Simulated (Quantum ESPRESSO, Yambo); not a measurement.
Related calculations, starting from In2O3 (R-3c).

Symmetry: R-3c, No. 167, trigonal system. Conventional cell: a = 5.487 Å, b = 5.487 Å, c = 14.510 Å, α = 90.00°, β = 90.00°, γ = 120.00°. Nearest to In lie 6 O at 2.12 to 2.26 Å. O has 4 In at 2.12 to 2.26 Å nearest. Farther neighbours and most contacts between anions are not listed.

```
In O
1.0
     2.74350    1.58396    4.83667
    -2.74350    1.58396    4.83667
     0.00000   -3.16792    4.83667
In O
4 6
Direct
  0.35731 0.35731 0.35731
  0.14269 0.14269 0.14269
  0.64269 0.64269 0.64269
  0.85731 0.85731 0.85731
  0.54800 0.95200 0.25000
  0.25000 0.54800 0.95200
  0.95200 0.25000 0.54800
  0.45200 0.04800 0.75000
  0.75000 0.45200 0.04800
  0.04800 0.75000 0.45200
```

The cell and positions come from the Crystallography Open Database and are kept as given unless a step says otherwise. This is not the form that In2O3 usually takes at ambient conditions.

G0W0 on LDA (4×4×4 mesh, Godby-Needs plasmon pole) with the screening cutoff raised and the other setting held. Program: Yambo 5.3.0.

| run | 1000 × cutoff^(−3/2) (eV^(−3/2)) | G0W0 gap (eV) |
| --- | --- | --- |
| 121 bands, screening to 149.7 eV | 0.546 | 2.736 |
| 121 bands, screening to 61.2 eV | 2.089 | 2.666 |
| 121 bands, screening to 40.8 eV | 3.837 | 2.707 |

Question: Fit the values against 1000 × cutoff^(−3/2) by a straight line and predict the withheld run, 121 bands, screening to 122.5 eV (1000 × cutoff^(−3/2) = 0.7376). How good is the prediction?

Least squares: the means are x = 2.157 and y = 2.703 eV; Σ(x − x̄)(y − ȳ) = -0.04426 and Σ(x − x̄)² = 5.423, so the slope is -0.008161.

G0W0: 2.721 −0.00816 x eV, with an r.m.s. residual of 0.027 eV. It predicts 2.715 eV; the run gave 2.726 eV, a miss of +0.011 eV, 16 % of the range of the series. The form holds roughly.

With all rows in place the slope between neighbours lies between -0.05318 and +0.02349, so the series is no line and its intercept is not to be trusted.

Bands and cutoff are coupled, so one setting never gives the basis limit.

Limits: not at the basis limit; no spin-orbit coupling.

Wall times in the study that this comes from, which may hold more runs than are used here (LDA, In2O3, 10 atoms, k-mesh 4×4×4, cutoff 80 Ry), on shared hosts:

| program | run | bands | hardware | wall time |
| --- | --- | --- | --- | --- |
| Quantum ESPRESSO's pw.x | SCF | – | 8 MPI ranks of Arm Neoverse V2 | 26 s |
| Quantum ESPRESSO's pw.x | states at fixed density | 304 | 8 MPI ranks of Arm Neoverse V2 | 71 s |

Each time is that of one step. Some steps read the files of earlier runs, which need not all be listed here.

[Paths, hosts, dates, memory and timing lines, banners, echoed tables and standing remarks are left out of the program output.]

[Logs are printed without paths, hosts, clocks, repeated set-up lines and the standing remarks that a program may print on its own settings, such as how far it seeks lower states.]

[Runs of the session that timed out or met a known fault of the program may be left out.]

[Hosts, paths, dates, database ids (printed as entryN), source tags and the programs' standing remarks are cut or masked in the printed files.]

[This study's Quantum ESPRESSO runs used version 7.5.]
